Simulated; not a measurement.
# Charge state −2 of Sc_Si in Si3N4 (P6_3/m), part 2 of 2

How does the lattice of Si3N4 (P6_3/m) respond to Sc_Si at charge −2, and which states lie at the filling edge? The model is a cell of 126 host atoms with 1 Si taken out and 1 Sc put in.

Plane-wave PAW DFT, PBEsol; relaxation and single points of a defect supercell at fixed charge in a uniform background.

So far: Set-up; Geometry, PBEsol.

## (3) Single point

Level of this step: plane-wave PAW DFT, PBEsol; single point of a charged defect supercell on the structure relaxed with PBEsol; PAW set soft_1.

The relaxed structure is kept and the sampling changed to a 2×2×2 shifted mesh. This run also reports how far each state near the gap is spread, and the spin density at the nuclei.

The sampling is now a 2×2×2 shifted mesh.

The input, qm2_M1.point/input.yaml:

```yaml
crystal:
  checkpoint: "../qm2_M1.relax.run"
  host: checkpoint
total_charge: -2
basis:
  ecutwfc: 420
  xc_grid: 2
hamiltonian:
  xc: pbesol
  pseudopotentials: { kind: paw, paw: { folder: soft_1 }, xc_functional: pbe }
kpoints:
  mp_grid: { grid: [2, 2, 2], shift: [0.5, 0.5, 0.5] }
magnetization:
  spin_polarized: true
  initial_magnetization: 1
  spin_locking: { lock_magnetization: hard }
scf:
  occupations: { method: fermi_dirac, width: 0.01 }
  max_iter: 100
output:
  forces: true
  eigenvalues: true
  charged_corrections:
    epsilon: [4.29, 4.29, 4.37]
    static_epsilon: [8.29, 8.29, 8.25]
    defect_position: [0.352834, 0.473222, 0.583333]
  eigenstates: { localisation: true }
  populations: true
  efg: {}
  band_densities: [{ bands: [v1, v1] }, { bands: [c1, c1] }]
  write_density: true
  write_potential: true
  volumetric_format: npy
checkpoint:
  read: "../qm2_M1.relax.run"
  write: "../qm2_M1.point.run"
  compress: false
  write_wavefunctions: false
  write_every: 100000
```

Run with:

```console
$ dft run input.yaml --threads 8 --pin off --max-ram 15073MiB --backend cpu --events-out ev --progress --plain --runs-dir out
```

Numbers of over 12 decimals in the logs are rounded to 6 here.

What it wrote:

```text
[...]
crystal.checkpoint: the structure is that of <dir>, a `relax` run, at its step 12: its result, under pbesol at a charge of -2 e; 126 atoms read, 1 with a starting moment; crystal.structure_sha256 for this input is
[...]
Crystal: 126 atoms, lattice volume = 1318.628 Å³
Basis set: ecut = 420 eV, 25805 PW (Γ), exchange–correlation on 180×180×120 points (8 copies of the dense FFT grid, shifted against one another)
Bands: 419, of which v1, the nominal top of the filled ones, is band 293 counted from 1 (292 counted from 0)
Symmetry: 1 space group operations
[...]
k-points: 4 of 8 (time reversal used)
[...]
Starting moments: Σ|m| = 1 μB on 1 of 126 sites; this step starts from the density that it was given
[...]
SCF iter   5: F=-62431.610950 eV  HF=-62431.610950 eV  |F-HF|=2.39e-9  |Δ(HF+E_count)|=   4.77e-8  Δρ=5.68e-7 (↑5.68e-7 ↓5.19e-7)  dr2=1.76e-8  dr2_m=3.01e-10  M=1.000 μB ∫|m|=1.055 μB  ethr=1.71e-11  ⟨swp⟩=16.2  Hψ=20685  notcnv=0
SCF 1 converged in 5 iterations: F = -62431.610950 eV  dr2 = 1.76e-8
[...]
SCF converged after 5 iterations
Magnetization: 1.0000 μB (293.0000 up, 292.0000 down)
Absolute magnetization: 1.0553 μB (∫|ρ↑−ρ↓|, with the PAW one-centre terms)
[...]
Per-site moments (μB) at R_I (Å): [(0.000455123, 0.711822), (0.00571378, 0.674306), (0.000163794, 0.709790), [... 123 left out ...]
Free energy (F): -62431.610950 eV
[...]
Internal energy: -62431.610950 eV  (E = F + TS)
E sigma→0 (E₀):  -62431.610950 eV
Fermi energy:    12.333922 (↑ 12.337502, ↓ 10.418821) eV
[...]
--- Forces (eV/Å), atoms counted from 1 ---
  atom   1  Si     0.00033491    -0.00058742    -0.00056159
  atom   2  Si    -0.00206243     0.00141443    -0.00244913
  [... 41 atoms left out ...]
  atom  44  Sc     0.00461998     0.00401818     0.00236650
  [... 4 atoms left out ...]
  atom  49  Si     0.00458452     0.00756996     0.00002228
  [... 12 atoms left out ...]
  atom  62  N      0.00078320    -0.00370878    -0.00449177
  [... 4 atoms left out ...]
  atom  67  N     -0.00567965    -0.00010599     0.00086555
  [... 3 atoms left out ...]
  atom  71  N     -0.00822062     0.01329339     0.00153558
  [... 11 atoms left out ...]
  atom  83  N     -0.00007264    -0.00151742     0.00225017
  [... 2 atoms left out ...]
  atom  86  Si     0.00087535     0.00382283     0.00197677
  [... 4 atoms left out ...]
  atom  91  Si     0.00746398     0.00509328    -0.00182522
  [... 21 atoms left out ...]
  atom 113  N     -0.01234506     0.01234586    -0.00869319
  [... 13 atoms left out ...]
  max |Σ_I F_I| component: 2.17e-5 eV/Å
--- PAW observables at the nuclei: V_zz in 10²¹ V/m², potentials from the cell's mean, atoms counted from 1 ---
  [... 2 lines on atoms farther from the defect left out ...]
  atom   2  Si V_zz =    -2.672465   η = 0.8255   by run symmetry: allowed
            electrostatic potential = -1360.832898 V   contact ρ = 12820.769994 e/Å³   contact ρ_s (e/Å³): all electrons +0.536436, valence +0.544220
  [... 82 lines on atoms farther from the defect left out ...]
  atom  44  Sc V_zz =    +6.650897   η = 0.6100   by run symmetry: allowed
[...]
atom  49  Si V_zz =    -3.018785   η = 0.3897   by run symmetry: allowed
[...]
atom  62  N  V_zz =    +3.460370   η = 0.1781   by run symmetry: allowed
[...]
atom  67  N  V_zz =    +3.249854   η = 0.6176   by run symmetry: allowed
[...]
atom  71  N  V_zz =    +3.379658   η = 0.8593   by run symmetry: allowed
[...]
atom  83  N  V_zz =    -4.229152   η = 0.0239   by run symmetry: allowed
[...]
atom  86  Si V_zz =    -2.670799   η = 0.8235   by run symmetry: allowed
[...]
atom  91  Si V_zz =    -3.015251   η = 0.3883   by run symmetry: allowed
[...]
atom 113  N  V_zz =    +3.379104   η = 0.8581   by run symmetry: allowed
[...]
F Makov-Payne    = n/a  (the rows are of the electrons' constant alone; dft place-levels tells what screens the charge)
[...]
--- Band table (eV; the first three rows and the last of 8) ---
[...]
[... further k-points left out ...]
--- Löwdin populations: 126 sites ---
  site symbol       q [e]    m [muB]
     0     Si      2.6541     0.0017
     1     Si      2.6727     0.0178
  [... 41 atoms left out ...]
    43     Sc     10.1936     0.3690
  [... 4 atoms left out ...]
    48     Si      2.6696     0.0042
  [... 12 atoms left out ...]
    61      N      5.9179     0.0011
  [... 4 atoms left out ...]
    66      N      5.9123     0.0023
  [... 3 atoms left out ...]
    70      N      5.8923     0.0069
  [... 11 atoms left out ...]
    82      N      5.8870    -0.0019
  [... 2 atoms left out ...]
    85     Si      2.6727     0.0178
  [... 4 atoms left out ...]
    90     Si      2.6696     0.0042
  [... 21 atoms left out ...]
   112      N      5.8924     0.0069
  [... 13 atoms left out ...]
  spilling = 0.014132 (of n_electrons = 585.000000)
--- Band densities, each state counted as filled ---
  window                                       electrons  max residual (eV)  cut levels
  bands: [v1, v1]                    1.000000 + 1.000000             2.1e-4           0
  bands: [c1, c1]                    1.000000 + 1.000000             2.0e-4           0
```

Run time: 3.3 min. Hardware: 8 threads of Arm Neoverse V2, shared host; peak memory 10 GiB; 26 min of CPU time.

Under PBEsol at a 2×2×2 shifted mesh the largest force component on this structure is 0.02 eV/Å.

States next to the filling edge at the first k-point, on the run's own zero (eigenstates.tsv). The participation number counts the atoms that a state is spread over, of 126; bands count from 0.

| spin | band | energy (eV) | occupation | participation | largest share on | share |
| --- | --- | --- | --- | --- | --- | --- |
| down | 286 | 7.738 | 1.00 | 37.3 | N113 | 0.08 |
| down | 287 | 7.766 | 1.00 | 41.8 | N64 | 0.08 |
| down | 288 | 7.889 | 1.00 | 29.9 | N67 | 0.10 |
| down | 289 | 7.976 | 1.00 | 20.2 | N119 | 0.09 |
| down | 290 | 8.094 | 1.00 | 18.4 | N62 | 0.16 |
| down | 291 | 8.196 | 1.00 | 11.4 | N62 | 0.21 |
| down | 292 | 12.627 | 0.00 | 98.7 | Sc44 | 0.03 |
| down | 293 | 12.661 | 0.00 | 63.3 | Sc44 | 0.08 |
| down | 294 | 12.722 | 0.00 | 97.7 | Sc44 | 0.04 |
| down | 295 | 12.836 | 0.00 | 52.4 | Sc44 | 0.10 |
| down | 296 | 12.913 | 0.00 | 78.6 | Si6 | 0.02 |
| up | 287 | 7.762 | 1.00 | 39.1 | N64 | 0.09 |
| up | 288 | 7.881 | 1.00 | 29.9 | N67 | 0.09 |
| up | 289 | 7.962 | 1.00 | 20.9 | N108 | 0.10 |
| up | 290 | 8.086 | 1.00 | 18.9 | N62 | 0.16 |
| up | 291 | 8.187 | 1.00 | 10.8 | N62 | 0.22 |
| up | 292 | 12.055 | 1.00 | 9.3 | Sc44 | 0.27 |
| up | 293 | 12.621 | 0.00 | 93.4 | Sc44 | 0.02 |
| up | 294 | 12.694 | 0.00 | 98.0 | Sc44 | 0.04 |
| up | 295 | 12.761 | 0.00 | 95.2 | Sc44 | 0.03 |
| up | 296 | 12.907 | 0.00 | 79.3 | Si45 | 0.02 |
| up | 297 | 12.943 | 0.00 | 88.5 | Si4 | 0.02 |

Under PBEsol at the first k-point of a 2×2×2 shifted mesh, the highest filled state is spin up, spread over 9 of 126 atoms, and the lowest empty one, 0.57 eV above it, is spin up, spread over 93 of 126 atoms.

Valence electrons by atom (Löwdin), nearest atoms first, with the excess over far atoms of the same element, which can also hold differences between inequivalent host sites (the log counts sites from 0):

| atom | distance from the centre (Å) | electrons | excess |
| --- | --- | --- | --- |
| Sc44 | 0.29 | 10.194 | - |
| N67 | 1.81 | 5.912 | 0.000 |
| N62 | 2.02 | 5.918 | 0.005 |
| N113 | 2.05 | 5.892 | -0.020 |
| N71 | 2.06 | 5.892 | -0.020 |
| Si86 | 2.95 | 2.673 | 0.019 |
| Si2 | 2.97 | 2.673 | 0.019 |
| N83 | 3.00 | 5.887 | -0.026 |

The largest moments in the atoms' spheres: Sc44 0.16, N77 0.02, Si47 0.01, Si89 0.01, Si53 0.01, N113 0.01 μB.

Contact couplings A = (2/3) μ0 ge μB gN μN ρs / (2S h), for each element's most abundant magnetic isotope:

| atom | isotope | distance from the centre (Å) | contact spin density (e/Å³) | A (MHz) |
| --- | --- | --- | --- | --- |
| Si53 | 29Si | 4.70 | 0.724 | -95.4 |
| Si86 | 29Si | 2.95 | 0.537 | -70.7 |
| Si2 | 29Si | 2.97 | 0.536 | -70.6 |
| N77 | 14N | 3.39 | 0.702 | 33.6 |
| Si45 | 29Si | 7.61 | 0.117 | -15.4 |
| Si52 | 29Si | 3.09 | 0.107 | -14.1 |
| Sc44 | 45Sc | 0.29 | -0.0665 | -10.7 |
| Si93 | 29Si | 5.54 | 0.0697 | -9.2 |
| Si51 | 29Si | 5.54 | 0.0692 | -9.1 |
| Si56 | 29Si | 3.07 | 0.0629 | -8.3 |

Spin density in the ab plane at fractional z = 0.583, through the centre, with atoms of Si and Sc and N within 0.45 Å of it.

Values in e/Å³, 13 rows by 16 columns, each cell a mean:
```
0.00 0.00 0.00 0.00 0.00 0.00 0.00 0.00 0.00 0.00 0.00 0.00 0.00 0.00 0.00 0.00
0.00 0.00 0.00 0.00 0.00 0.00 0.00 0.00 0.01 0.01 0.00 0.00 0.00 0.00 0.00 0.00
0.00 0.00 0.00 0.00 0.00 0.00 0.00 0.00 0.01 0.01 0.00 0.00 0.00 0.00 0.00 0.00
0.00 0.00 0.00 0.00 0.00 0.00 0.00 0.00 0.03 0.01 0.00 0.00 0.00 0.00 0.00 0.00
0.00 0.00 0.00 0.00 0.00 0.00 0.00 0.02 0.07 0.04 0.00 0.00 0.00 0.00 0.00 0.00
0.00 0.00 0.00 0.00 0.00 0.00 0.02 0.11 0.07 0.02 0.00 0.00 0.00 0.00 0.00 0.00
0.00 0.00 0.00 0.00 0.00 0.05 0.08 0.03 0.01 0.00 0.00 0.00 0.00 0.00 0.00 0.00
0.00 0.00 0.00 0.00 0.02 0.10 0.01 0.00 0.00 0.00 0.00 0.00 0.00 0.00 0.00 0.00
0.00 0.00 0.00 0.00 0.00 0.00 0.00 0.00 0.00 0.00 0.00 0.00 0.00 0.00 0.00 0.00
0.00 0.00 0.00 0.00 0.00 0.00 0.01 0.00 0.00 0.00 0.00 0.00 0.00 0.00 0.00 0.00
0.00 0.00 0.00 0.00 0.00 0.00 0.00 0.00 0.00 0.00 0.00 0.00 0.00 0.00 0.00 0.00
0.00 0.00 0.00 0.00 0.00 0.00 0.00 0.00 0.00 0.00 0.00 0.00 0.00 0.00 0.00 0.00
0.00 0.00 0.00 0.00 0.00 0.00 0.00 0.00 0.00 0.00 0.00 0.00 0.00 0.00 0.00 0.00
```
Columns run along a (13.2 Å), rows up along b (13.2 Å). Atoms in or near the plane, at fractional coordinates: Si at (0.02, 0.81), Sc at (0.38, 0.48), Si at (0.69, 0.14), Si at (0.19, 0.21), Si at (0.53, 0.88), Si at (0.86, 0.55), Si at (0.12, 0.65), Si at (0.45, 0.31), Si at (0.79, 0.98), N at (0.00, 0.67), N at (0.33, 0.31), N at (0.67, 0.00), N at (0.21, 0.46), N at (0.55, 0.12) and more.

Valence density in the ab plane at fractional z = 0.583, through the centre, with atoms of Si and Sc and N within 0.45 Å of it. It is the smooth field of the valence electrons, not physical close to the nuclei.

Values in e/Å³, 13 rows by 16 columns, each cell a mean:
```
0.0 0.1 0.2 0.1 0.1 0.1 0.1 0.1 0.2 0.8 1.8 0.8 0.2 0.2 0.1 0.0
0.2 0.2 0.1 0.1 0.4 0.2 0.1 0.2 0.2 0.4 0.2 0.1 0.2 0.2 0.5 0.4
0.2 0.2 0.2 1.8 2.3 0.3 0.1 0.3 1.7 1.8 0.2 0.1 0.1 1.4 2.8 0.8
1.6 0.5 0.5 1.4 0.5 0.0 0.0 0.4 1.9 0.9 0.1 0.1 0.2 0.8 0.6 0.7
2.1 0.5 0.2 0.2 0.0 0.0 0.0 0.2 0.2 0.1 0.1 0.1 0.1 0.1 0.3 2.1
0.2 0.2 0.2 0.1 0.1 0.1 0.6 0.3 0.1 0.2 0.2 0.1 0.2 0.2 0.4 0.5
0.1 0.1 0.5 2.1 1.0 2.9 5.6 0.6 0.7 2.1 0.6 0.1 0.2 0.5 1.2 0.4
0.1 0.2 1.1 1.8 0.4 1.8 1.1 0.3 1.7 1.6 0.2 0.0 0.2 2.0 2.4 0.3
0.1 0.1 0.1 0.1 0.7 2.5 1.1 0.3 0.4 0.1 0.0 0.0 0.2 0.5 0.3 0.1
0.1 0.1 0.2 0.3 1.4 1.6 0.4 0.2 0.1 0.1 0.1 0.1 0.1 0.1 0.1 0.1
0.2 0.2 0.3 0.4 0.3 0.1 0.1 0.1 0.6 1.0 0.4 0.2 0.2 0.1 0.8 0.9
0.1 0.1 1.0 2.5 0.6 0.1 0.1 0.5 2.6 1.7 0.4 0.5 0.2 0.8 2.8 1.0
0.0 0.1 1.3 1.4 0.2 0.1 0.1 0.2 0.4 0.3 2.0 1.9 0.4 0.6 0.5 0.1
```
Columns run along a (13.2 Å), rows up along b (13.2 Å). Atoms in or near the plane, at fractional coordinates: Si at (0.02, 0.81), Sc at (0.38, 0.48), Si at (0.69, 0.14), Si at (0.19, 0.21), Si at (0.53, 0.88), Si at (0.86, 0.55), Si at (0.12, 0.65), Si at (0.45, 0.31), Si at (0.79, 0.98), N at (0.00, 0.67), N at (0.33, 0.31), N at (0.67, 0.00), N at (0.21, 0.46), N at (0.55, 0.12) and more.

Electrostatic potential energy in the ab plane at fractional z = 0.583, through the centre, with atoms of Si and Sc and N within 0.45 Å of it. With pseudopotentials it is smooth inside the atoms' cores, unlike the true potential.

Ten even steps from '0' (-40 eV) to '9' (13 eV), each cell a mean:
```
9999999999999999999877631363463589999
9999999999999999986433578863346899999
8767899999999999853552689987889999999
3324899997678999742336899999999975686
5526899830169999876533699999988500252
3368998401599999997101799999987313652
4578766668999999996347999999999889876
0155332689999999999889999999999999862
2543643799999999999999999999999987741
8742358999999999999999999999997433577
9877889999999865689999999999873452589
9999999867986200479997678999852335899
9999985103862001689830169999875544699
9999972137863236898401599999998300599
9999998899987788876668999999997225899
9999999999963356332489999999999888999
9999999888610253553689999999999999999
9999986435535752346899999999999999999
9999843534899877789999999866789999999
9998624447999999999876785322689998668
9998754557999999987301543643799951038
9999984105999999985114742357999721379
9999961038999999998789875458865667999
9999986789999999999999850026333379999
```
Columns run along a (13.2 Å; values clipped at the 3rd and 97th percentile), rows up along b (13.2 Å). Atoms in or near the plane, at fractional coordinates: Si at (0.02, 0.81), Sc at (0.38, 0.48), Si at (0.69, 0.14), Si at (0.19, 0.21), Si at (0.53, 0.88), Si at (0.86, 0.55), Si at (0.12, 0.65), Si at (0.45, 0.31), Si at (0.79, 0.98), N at (0.00, 0.67), N at (0.33, 0.31), N at (0.67, 0.00), N at (0.21, 0.46), N at (0.55, 0.12) and more.

From the caveats of place-levels on the PBEsol run of this state at a 2×2×2 shifted mesh, each cut to its opening words:

- charge −2 (1 μB): it parts from the run at its places by a charge that spreads by about 2.6 Å along one vector (2 Å or more is wide), by its potential at epsilon [4.29, 4.29, [...]
- charge −2 (1 μB): a band-filling correction moves a carrier to the host's band edge, which changes its energy by -0.220 eV
- charge −2 (1 μB): flagged: stability check not made

## (4) Results

| Property | Result |
| --- | --- |
| charge | −2 |
| total moment | 1.00 μB, locked in the input |
| energy gained in the first finished relaxation of this state as set up | 9.73 eV, from the randomly displaced start |
| largest displacement from the ideal sites | 0.32 Å |
| neighbours of Sc44 | N 1.97, N 1.97, N 2.02, N 2.10, N 2.73, Si 2.90, Si 2.90, Si 2.91 Å |
| move of Sc44 off its site | 0.29 Å |
| highest filled state at the first k-point | spin up, spread over 9 of 126 atoms |
| lowest empty state at the first k-point | 0.57 eV above it, spin up, spread over 93 of 126 atoms |

**Reading.** At charge −2 the cell relaxes by 9.73 eV from its start (a figure that depends in part on that start) in its first finished relaxation; after the last one (PBEsol) atoms stand up to 0.32 Å from the ideal sites; at the first k-point the highest filled state is spread over 9 of 126 atoms and the lowest empty one lies 0.57 eV above it. place-levels (PBEsol) holds charge −2 at 1 μB, and puts (−1/−2) at 4.53 eV (with band filling) above the valence top, with a gap of 4.19 eV. The energy fell by 9.733 eV from the randomly displaced start; against the sites as typed, N113 ends farthest off, by 0.32 Å, once the mean shift is taken out. Against a neutral run at the same places, place-levels reads the difference in charge as wide (2.61 Å where it is widest against the cell, wide from 1.98 Å); the carrier so read can be that of either run. Under PBEsol at a 2×2×2 shifted mesh, the place-levels run that reads this state adds a band-filling term of -0.22 eV, which it does where it finds carriers beyond a band edge of the host. Keep in mind: the images are only 8.7 Å apart; PBEsol makes the gap too small and tends to spread out bound carriers.

[Logs are printed without paths, hosts, clocks, repeated set-up lines and the standing remarks that a program may print on its own settings, such as how far it seeks lower states.]

[Hosts, paths, dates, database ids (printed as entryN), source tags and the programs' standing remarks are cut or masked in the printed files.]

[A defect's name tells the site on which it was built; relaxed atoms can leave that site.]

[For some hosts the program warned that the k-mesh of the response run may be too coarse for force constants and the static dielectric constant; such warnings are not shown here.]
